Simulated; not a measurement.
# BP (F-43m): V_B-H2, q = −1, part 2 of 2

One charge state (−1) of a complex in BP (F-43m), run in a cell of 64 host atoms with 1 B taken out and 2 H put in.

Plane-wave PAW DFT, LDA; relaxation and single points of a defect supercell at fixed charge in a uniform background.

So far. Step 2 (Geometry, LDA): Neighbours of the added atoms: H64: P8 1.41, H65 1.43, P46 2.33 Å; H65: P31 1.41, H64 1.43, P53 2.33 Å.

## 3. Single point on the relaxed structure

Level of this step: plane-wave PAW DFT, LDA; single point of a charged defect supercell on the structure relaxed with LDA.

The relaxed structure is kept and the sampling changed to a 2×2×2 shifted mesh. This run also reports how far each state near the gap is spread, and the spin density at the nuclei.

The sampling is now a 2×2×2 shifted mesh.

Input file qm1_M2.point/input.yaml:

```yaml
crystal:
  checkpoint: "../qm1_M2.relax_smeared.run"
  host: checkpoint
total_charge: -1
basis:
  ecutwfc: 420
  xc_grid: 2
hamiltonian:
  xc: lda
kpoints:
  mp_grid: { grid: [2, 2, 2], shift: [0.5, 0.5, 0.5] }
magnetization:
  spin_polarized: true
  initial_magnetization: 2
  spin_locking: { lock_magnetization: hard }
scf:
  occupations: { method: fermi_dirac, width: 0.01 }
  max_iter: 60
output:
  forces: true
  eigenvalues: true
  charged_corrections:
    epsilon: 9.3
    static_epsilon: 9.45
    defect_position: [0.5, 0.5, 0.5]
  eigenstates: { localisation: true }
  populations: true
  efg: {}
  band_densities: [{ bands: [v1, v1] }, { bands: [c1, c1] }]
  write_density: true
  write_potential: true
  volumetric_format: npy
  elf: true
checkpoint:
  write: "../qm1_M2.point.run"
  compress: false
  write_wavefunctions: false
  write_every: 100000
```

The run is started by

```bash
$ dft run input.yaml --threads 4 --pin off --max-ram 7536MiB --backend cpu --events-out ev --progress --plain --runs-dir out
```

Numbers of over 12 decimals in the logs are rounded to 6 here.

Log:

```text
[...]
crystal.checkpoint: the structure is that of <dir>, a `relax` run, at its step 10: its result, under lda at a charge of -1 e; 65 atoms read, 0 with a starting moment; no density is read with it (checkpoint.read); crystal.structure_sha256 for this input is
[...]
Crystal: 65 atoms, lattice volume = 724.303 Å³
Basis set: ecut = 420 eV, 14147 PW (Γ), exchange–correlation on 128×128×128 points (8 copies of the dense FFT grid, shifted against one another)
Bands: 194, of which v1, the nominal top of the filled ones, is band 128 counted from 1 (127 counted from 0)
Symmetry: 1 space group operations
[...]
k-points: 4 of 8 (time reversal used)
[...]
Starting moments: Σ|m| = 2 μB on 65 of 65 sites
[...]
SCF iter   1: F=—  HF=-27945.569729 eV  |F-HF|=—  |Δ(HF+E_count)|=         —  Δρ=4.79e-2 (↑4.71e-2 ↓4.79e-2)  dr2=7.07e1  dr2_m=5.71e-2  M=2.000 μB ∫|m|=2.000 μB  β_m=0.30  ethr=3.10e-3  ⟨swp⟩=6.0  Hψ=7152  notcnv=0  defer=384
[...]
SCF iter   8: F=-27919.669082 eV  HF=-27919.669082 eV  |F-HF|=1.77e-8  |Δ(HF+E_count)|=   3.66e-7  Δρ=1.35e-6 (↑1.35e-6 ↓1.32e-6)  dr2=6.04e-8  dr2_m=2.49e-10  M=2.000 μB ∫|m|=2.003 μB  ethr=3.91e-11  ⟨swp⟩=20.2  Hψ=14547  notcnv=0
SCF 1 converged in 8 iterations: F = -27919.669082 eV  dr2 = 6.04e-8
[...]
SCF converged after 8 iterations
Stability checked in part: among states of this total moment the steps that led to this state did not find it unstable. No probe was made; neither looks for a lower state of another moment (fixed_total_moment; see scf.lower_state_search)
Magnetization: 2.0000 μB (129.0000 up, 127.0000 down)
Absolute magnetization: 2.0034 μB (∫|ρ↑−ρ↓|, with the PAW one-centre terms)
[...]
Per-site moments (μB) at R_I (Å): [(0.013461, 0.803737), (0.00324507, 0.800644), (0.0029716, 0.799771), [... 62 left out ...]
Free energy (F): -27919.669082 eV
[...]
Internal energy: -27919.668392 eV  (E = F + TS)
E sigma→0 (E₀):  -27919.668737 eV
Entropy (-TS):   -0.000690 eV (-0.011 meV/atom)
Fermi energy:    10.286848 (↑ 10.944257, ↓ 9.475066) eV
[...]
--- Forces (eV/Å), atoms counted from 1 ---
  atom   1  B      0.04637919    -0.00024218    -0.00018157
  atom   2  B      0.04585884     0.00752439    -0.00680151
  [... 5 atoms left out ...]
  atom   8  P     -0.11758918     0.04710447    -0.05498125
  [... 22 atoms left out ...]
  atom  31  P     -0.11786057    -0.04969513     0.05362687
  [... 10 atoms left out ...]
  atom  42  B      0.10749992     0.00851769     0.00906782
  [... 3 atoms left out ...]
  atom  46  P     -0.24689730    -0.24531791    -0.24484589
  [... 3 atoms left out ...]
  atom  50  B      0.10737960    -0.00791395    -0.00847083
  atom  51  B     -0.00159084     0.01087319     0.09161363
  [... 1 atom left out ...]
  atom  53  P     -0.24565119     0.24545722     0.24459395
  [... 5 atoms left out ...]
  atom  59  B      0.00043589     0.09224169     0.00979905
  [... 4 atoms left out ...]
  atom  64  H      0.28625752     0.14270576    -0.14268595
  atom  65  H      0.28560049    -0.14474422     0.14185029
  max |Σ_I F_I| component: 1.70e-5 eV/Å
--- PAW observables at the nuclei: V_zz in 10²¹ V/m², potentials from the cell's mean, atoms counted from 1 ---
  [... 14 lines on atoms farther from the defect left out ...]
  atom   8  P  V_zz =    -0.560094   η = 0.1765   by run symmetry: allowed
            electrostatic potential = -1496.452488 V   contact ρ = 15875.529927 e/Å³   contact ρ_s (e/Å³): all electrons +0.067569, valence +0.070687
  [... 44 lines on atoms farther from the defect left out ...]
  atom  31  P  V_zz =    -0.562678   η = 0.1709   by run symmetry: allowed
[...]
atom  42  B  V_zz =    +0.169996   η = 0.4846   by run symmetry: allowed
[...]
atom  46  P  V_zz =    -2.088061   η = 0.5864   by run symmetry: allowed
[...]
atom  50  B  V_zz =    +0.169898   η = 0.4856   by run symmetry: allowed
[...]
atom  51  B  V_zz =    -0.198094   η = 0.3176   by run symmetry: allowed
[...]
atom  53  P  V_zz =    -2.092636   η = 0.5842   by run symmetry: allowed
[...]
atom  59  B  V_zz =    -0.199047   η = 0.3122   by run symmetry: allowed
[...]
atom  64  H  V_zz =    +1.632400   η = 0.0582   by run symmetry: allowed
[...]
atom  65  H  V_zz =    +1.631235   η = 0.0586   by run symmetry: allowed
[...]
--- Charged-cell corrections in eV (Makov–Payne, q = -1.000 e, ε = 9.300 of the electrons, 9.450 with the ions) ---
[...]
E_corr1          = +0.244589  (monopole, q²α_M/2εL)
  F Makov-Payne    = n/a  (the rows are of the electrons' constant alone; dft place-levels tells what screens the charge)
[...]
--- Band table (eV; the first three rows and the last of 8) ---
[...]
[... further k-points left out ...]
--- Löwdin populations: 65 sites ---
  site symbol       q [e]    m [muB]
     0      B      3.7284     0.0353
     1      B      3.7218     0.0099
  [... 5 atoms left out ...]
     7      P      4.3068     0.0347
  [... 22 atoms left out ...]
    30      P      4.3068     0.0347
  [... 10 atoms left out ...]
    41      B      3.7153     0.0304
  [... 3 atoms left out ...]
    45      P      4.5429     0.2881
  [... 3 atoms left out ...]
    49      B      3.7153     0.0304
    50      B      3.7169     0.0086
  [... 1 atom left out ...]
    52      P      4.5431     0.2885
  [... 5 atoms left out ...]
    58      B      3.7170     0.0086
  [... 4 atoms left out ...]
    63      H      1.0034     0.0201
    64      H      1.0035     0.0201
  spilling = 0.008825 (of n_electrons = 256.000000)
--- Band densities, each state counted as filled ---
  window                                       electrons  max residual (eV)  cut levels
  bands: [v1, v1]                    1.000000 + 1.000000             3.7e-4           0
  bands: [c1, c1]                    1.000000 + 1.000000             4.2e-4           0
```

Elapsed: 85 s, on 4 threads of Arm Neoverse V1, shared host; peak memory 3 GiB; 5.6 min of CPU time.

Reading the cycles: dr2 is the Hartree energy of the density residual (eV), the measure of convergence; HF is the Harris–Foulkes estimate of the energy, which meets the free energy F at convergence.

Under LDA at a 2×2×2 shifted mesh the largest force component on this structure is 0.29 eV/Å, so it isn't at rest in these settings.

From eigenstates.tsv, first k-point; energies on the run's zero. The participation number counts the atoms that a state is spread over, of 65; bands count from 0.

```
spin  band  energy (eV)  occupation  participation  largest share on  share
down   121        8.033        1.00           44.0                B1   0.06
down   122        8.064        1.00           48.3                B1   0.05
down   123        8.227        1.00           54.6                B9   0.03
down   124        8.628        1.00           47.4               P53   0.05
down   125        8.709        1.00           53.7               B41   0.03
down   126        9.274        1.00           26.5               P46   0.11
down   127        9.954        0.00           12.3               P53   0.18
down   128       10.944        0.00           58.3                P8   0.04
down   129       11.030        0.00           61.1                B3   0.02
down   130       11.038        0.00           61.1                B2   0.02
down   131       11.466        0.00           63.4               P32   0.02
  up   123        8.196        1.00           54.7                B9   0.03
  up   124        8.546        1.00           43.8               P53   0.06
  up   125        8.655        1.00           52.1               P46   0.03
  up   126        9.148        1.00           34.4               P46   0.09
  up   127        9.711        1.00           13.8               P53   0.17
  up   128       10.879        1.00           58.0                P8   0.04
  up   129       11.002        0.00           61.2                B3   0.02
  up   130       11.008        0.00           61.2                B2   0.02
  up   131       11.424        0.00           63.3               P32   0.02
  up   132       11.540        0.00           61.5               P40   0.02
  up   133       11.561        0.00           62.5               P62   0.02
```

Under LDA at the first k-point of a 2×2×2 shifted mesh, the highest filled state is spin up, spread over 58 of 65 atoms, and the lowest empty one, 0.92 eV below it, is spin down, spread over 12 of 65 atoms.

Valence electrons by atom (Löwdin), nearest atoms first, with the excess over far atoms of the same element, which can also hold differences between inequivalent host sites (the log counts sites from 0):

```
atom  distance from the centre (Å)  electrons  excess
 H65                          0.77      1.003       -
 H64                          0.78      1.003       -
 P53                          2.03      4.543   0.311
 P46                          2.04      4.543   0.311
 P31                          2.15      4.307   0.075
  P8                          2.16      4.307   0.075
 B50                          3.16      3.715  -0.010
 B42                          3.17      3.715  -0.010
```

The largest moments in the atoms' spheres: P53 0.09, P46 0.09, B33 0.03, B17 0.02, B9 0.02, B50 0.02 μB.

Contact couplings A = (2/3) μ0 ge μB gN μN ρs / (2S h), for each element's most abundant magnetic isotope:

```
atom  isotope  distance from the centre (Å)  contact spin density (e/Å³)  A (MHz)
 P53      31P                          2.03                         1.05    140.7
 P46      31P                          2.04                         1.05    140.4
 P54      31P                          4.88                        0.308     41.3
 P45      31P                          4.89                        0.308     41.3
 P56      31P                          4.90                        0.239     32.1
 P55      31P                          4.90                        0.239     32.1
 P47      31P                          4.91                        0.239     32.1
 P48      31P                          4.90                        0.239     32.1
 P22      31P                          5.82                        0.225     30.2
 P13      31P                          5.82                        0.225     30.1
```

Spin density in the bc plane at fractional x = 0.500, through the centre, with atoms of B and H within 0.45 Å of it.

Ten even steps from '0' (0.01 × 1e-2 e/Å³) to '9' (3.31 × 1e-2 e/Å³), each cell a mean:
```
4520000000011110000000012
3310000000011100000000001
1101211000000000000000000
0002332000000000000000000
0012452110000000000000000
0001331220000000010000000
0000012420000000011000000
0000012201232100001100000
0000000014763100000000000
0000000037974310000000000
1100000136864331000000011
1110000124443343210000011
1100000011333466420000011
1100000000133589520000001
0000000000013588410000000
0000000000002354101100000
0000011100001110024200000
0000000110000000133121000
0000000000000000111453100
0000000000000000001343100
0000000000000000000232100
1000000000000000000011012
3100000000011110000000134
2320000000011110000000134
```
Columns run along b (9.0 Å), rows up along c (9.0 Å). Atoms in or near the plane, at fractional coordinates: B at (0.00, 0.00), B at (0.24, 0.25), B at (0.00, 0.50), B at (0.25, 0.75), B at (0.50, 0.00), B at (0.75, 0.25), B at (0.75, 0.75), H at (0.44, 0.44), H at (0.56, 0.56).

ELF in the bc plane at fractional x = 0.500, through the centre, with atoms of B and H within 0.45 Å of it. It is the smooth field of the valence electrons, not physical close to the nuclei.

Ten even steps from '_' (0.03) to '@' (0.92), each cell a mean:
```
..==**==::______..==##++..::****--..____..--****--
++####++--......--++####****##**==::....::==**##**
++****++++======++++****++++****++++====++++++**++
::--==**####**####**==--::::--++**##****####++--::
__..--**##++--++##**--..____..==####==--####++::__
____::++**::__::**++::________--**++____==**==..__
____::++##--..--**++::________--****::..++**==..__
..::--**####++**##**==::____..--++##****####++::..
==++++++****++****##**--..==**++==++++++****++++==
**####++==--::--++**++----##@@%%==::::::--==**##**
--**##++::____..::----::--%%@@%%--..____..--**##++
__--**==..________::----::==**==..________--++++..
..++**++::______..==%%%%==::::::::..____..--****::
++####++--......::**@@@@**::--++==--....::==**##**
++****++++==------++####==::==****++====++++******
::--==**####******==--::....==**####****####++--::
__..--**##++==**##==::______::==****====####==..__
____::++**..__--**++..______..--**==____==**--..__
____::**##--..==##++::______..==****::..****==..__
..::--**%%**++**##**--::....::++####****####++::..
====++******++****++++++====++++****++++****++++==
**####++==--::--==++####****##**==--::::--==**##**
--**##++::____..::++##**--++##**--..____..--**##++
__--**==..______..==**--__..++++::________::++++..
```
Columns run along b (9.0 Å), rows up along c (9.0 Å). Atoms in or near the plane, at fractional coordinates: B at (0.00, 0.00), B at (0.24, 0.25), B at (0.00, 0.50), B at (0.25, 0.75), B at (0.50, 0.00), B at (0.75, 0.25), B at (0.75, 0.75), H at (0.44, 0.44), H at (0.56, 0.56).

Valence density in the bc plane at fractional x = 0.500, through the centre, with atoms of B and H within 0.45 Å of it. It is the smooth field of the valence electrons, not physical close to the nuclei.

Values in e/Å³, 13 rows by 16 columns, each cell a mean:
```
0.64 0.49 0.24 0.11 0.10 0.18 0.40 0.63 0.64 0.50 0.24 0.11 0.10 0.18 0.40 0.65
0.30 0.32 0.33 0.31 0.30 0.33 0.33 0.31 0.30 0.32 0.33 0.32 0.33 0.35 0.33 0.31
0.09 0.18 0.39 0.63 0.64 0.51 0.23 0.11 0.09 0.17 0.39 0.65 0.65 0.55 0.25 0.11
0.08 0.16 0.40 0.65 0.61 0.51 0.21 0.09 0.07 0.14 0.36 0.65 0.63 0.54 0.23 0.10
0.23 0.28 0.35 0.39 0.38 0.34 0.24 0.15 0.17 0.26 0.28 0.34 0.38 0.37 0.30 0.24
0.61 0.47 0.25 0.14 0.12 0.16 0.19 0.19 0.42 0.56 0.22 0.11 0.12 0.20 0.39 0.59
0.59 0.53 0.21 0.08 0.06 0.11 0.28 0.37 0.26 0.25 0.14 0.07 0.07 0.15 0.41 0.66
0.51 0.42 0.28 0.18 0.15 0.20 0.42 0.48 0.20 0.20 0.22 0.17 0.17 0.24 0.37 0.49
0.16 0.24 0.38 0.50 0.48 0.35 0.23 0.14 0.11 0.19 0.35 0.49 0.52 0.43 0.27 0.18
0.07 0.16 0.43 0.65 0.62 0.50 0.19 0.08 0.07 0.15 0.40 0.64 0.59 0.53 0.21 0.08
0.13 0.21 0.42 0.62 0.61 0.46 0.25 0.14 0.13 0.21 0.39 0.58 0.59 0.46 0.25 0.14
0.42 0.38 0.31 0.25 0.23 0.27 0.35 0.41 0.41 0.38 0.30 0.23 0.22 0.27 0.35 0.41
0.62 0.53 0.22 0.09 0.08 0.16 0.41 0.65 0.61 0.53 0.22 0.09 0.08 0.16 0.40 0.65
```
Columns run along b (9.0 Å), rows up along c (9.0 Å). Atoms in or near the plane, at fractional coordinates: B at (0.00, 0.00), B at (0.24, 0.25), B at (0.00, 0.50), B at (0.25, 0.75), B at (0.50, 0.00), B at (0.75, 0.25), B at (0.75, 0.75), H at (0.44, 0.44), H at (0.56, 0.56).

From the caveats of place-levels on the LDA run of this state at a 2×2×2 shifted mesh, each cut to its opening words:

- charge −1 (2 μB): it parts from the run at its places by a charge that spreads by about 3.8 Å along one vector (1.6 Å or more is wide), by its potential at epsilon 9.3, taken [...]
- charge −1 (2 μB): its alignment with the host at atomic sites is doubtful: the mean over the far sites moves by -0.0884 eV from their farther parts to their nearer, more than [...]
- charge −1 (2 μB): the host's ions (past the first shell or, of a walk that freed a part, those that it held) aren't shown at rest: they stand up to 0.059 Å off their sites, 6.38 [...]
- charge −1 (2 μB): its moments are held at its close (magnetization.spin_locking), by a field of 0.611 eV a Bohr magneton, and its energy and levels are of the state that this [...]

## 4. Summary of results

| Quantity | Value |
| --- | --- |
| charge | −1 |
| total moment | 2.00 μB, locked in the input |
| energy over the lowest state of this charge, uncorrected | 1.15 eV |
| energy gained in the first finished relaxation of this state as set up | 3.04 eV, from the start as set up |
| largest displacement from the places given at the start | 0.29 Å |
| atoms nearest to the centre | H 0.77, H 0.78, P 2.03, P 2.04, P 2.15, P 2.16 Å |
| highest filled state at the first k-point | spin up, spread over 58 of 65 atoms |
| lowest empty state at the first k-point | 0.92 eV below it, spin down, spread over 12 of 65 atoms |

What this shows: At charge −1 the cell relaxes by 3.04 eV from its start (a figure that depends in part on that start) in its first finished relaxation; after the last one (LDA) atoms stand up to 0.29 Å from the places given at the start; at the first k-point the highest filled state is spread over 58 of 65 atoms and the lowest empty one lies 0.92 eV below it. place-levels (LDA) holds charge −1 at 0 μB (lowest) and 2 μB (1.12 eV over the lowest), and puts (0/−1) at 0.58 eV above the valence top, with a gap of 1.14 eV. Another run of this charge, with another spin or start, lies 1.15 eV lower under LDA at a 2×2×2 shifted mesh, so this is not the ground state. The energy fell by 3.040 eV from the randomly displaced start; against the sites as typed, H65 ends farthest off, by 0.29 Å, once the mean shift is taken out. Under LDA the spin or a carrier reads as spread out; as far as it is, those hyperfine couplings shrink as the cell grows and aren't those of a centre alone. Limits: the images are only 9.0 Å apart; LDA makes the gap too small and tends to spread out bound carriers; force components of up to 0.29 eV/Å remain in a run at the final settings.

[Logs are printed without paths, hosts, clocks, repeated set-up lines and the standing remarks that a program may print on its own settings, such as how far it seeks lower states.]

[Hosts, paths, dates, database ids (printed as entryN), source tags and the programs' standing remarks are cut or masked in the printed files.]

[A defect's name tells the site on which it was built; relaxed atoms can leave that site.]

[For some hosts the program warned that the k-mesh of the response run may be too coarse for force constants and the static dielectric constant; such warnings are not shown here.]
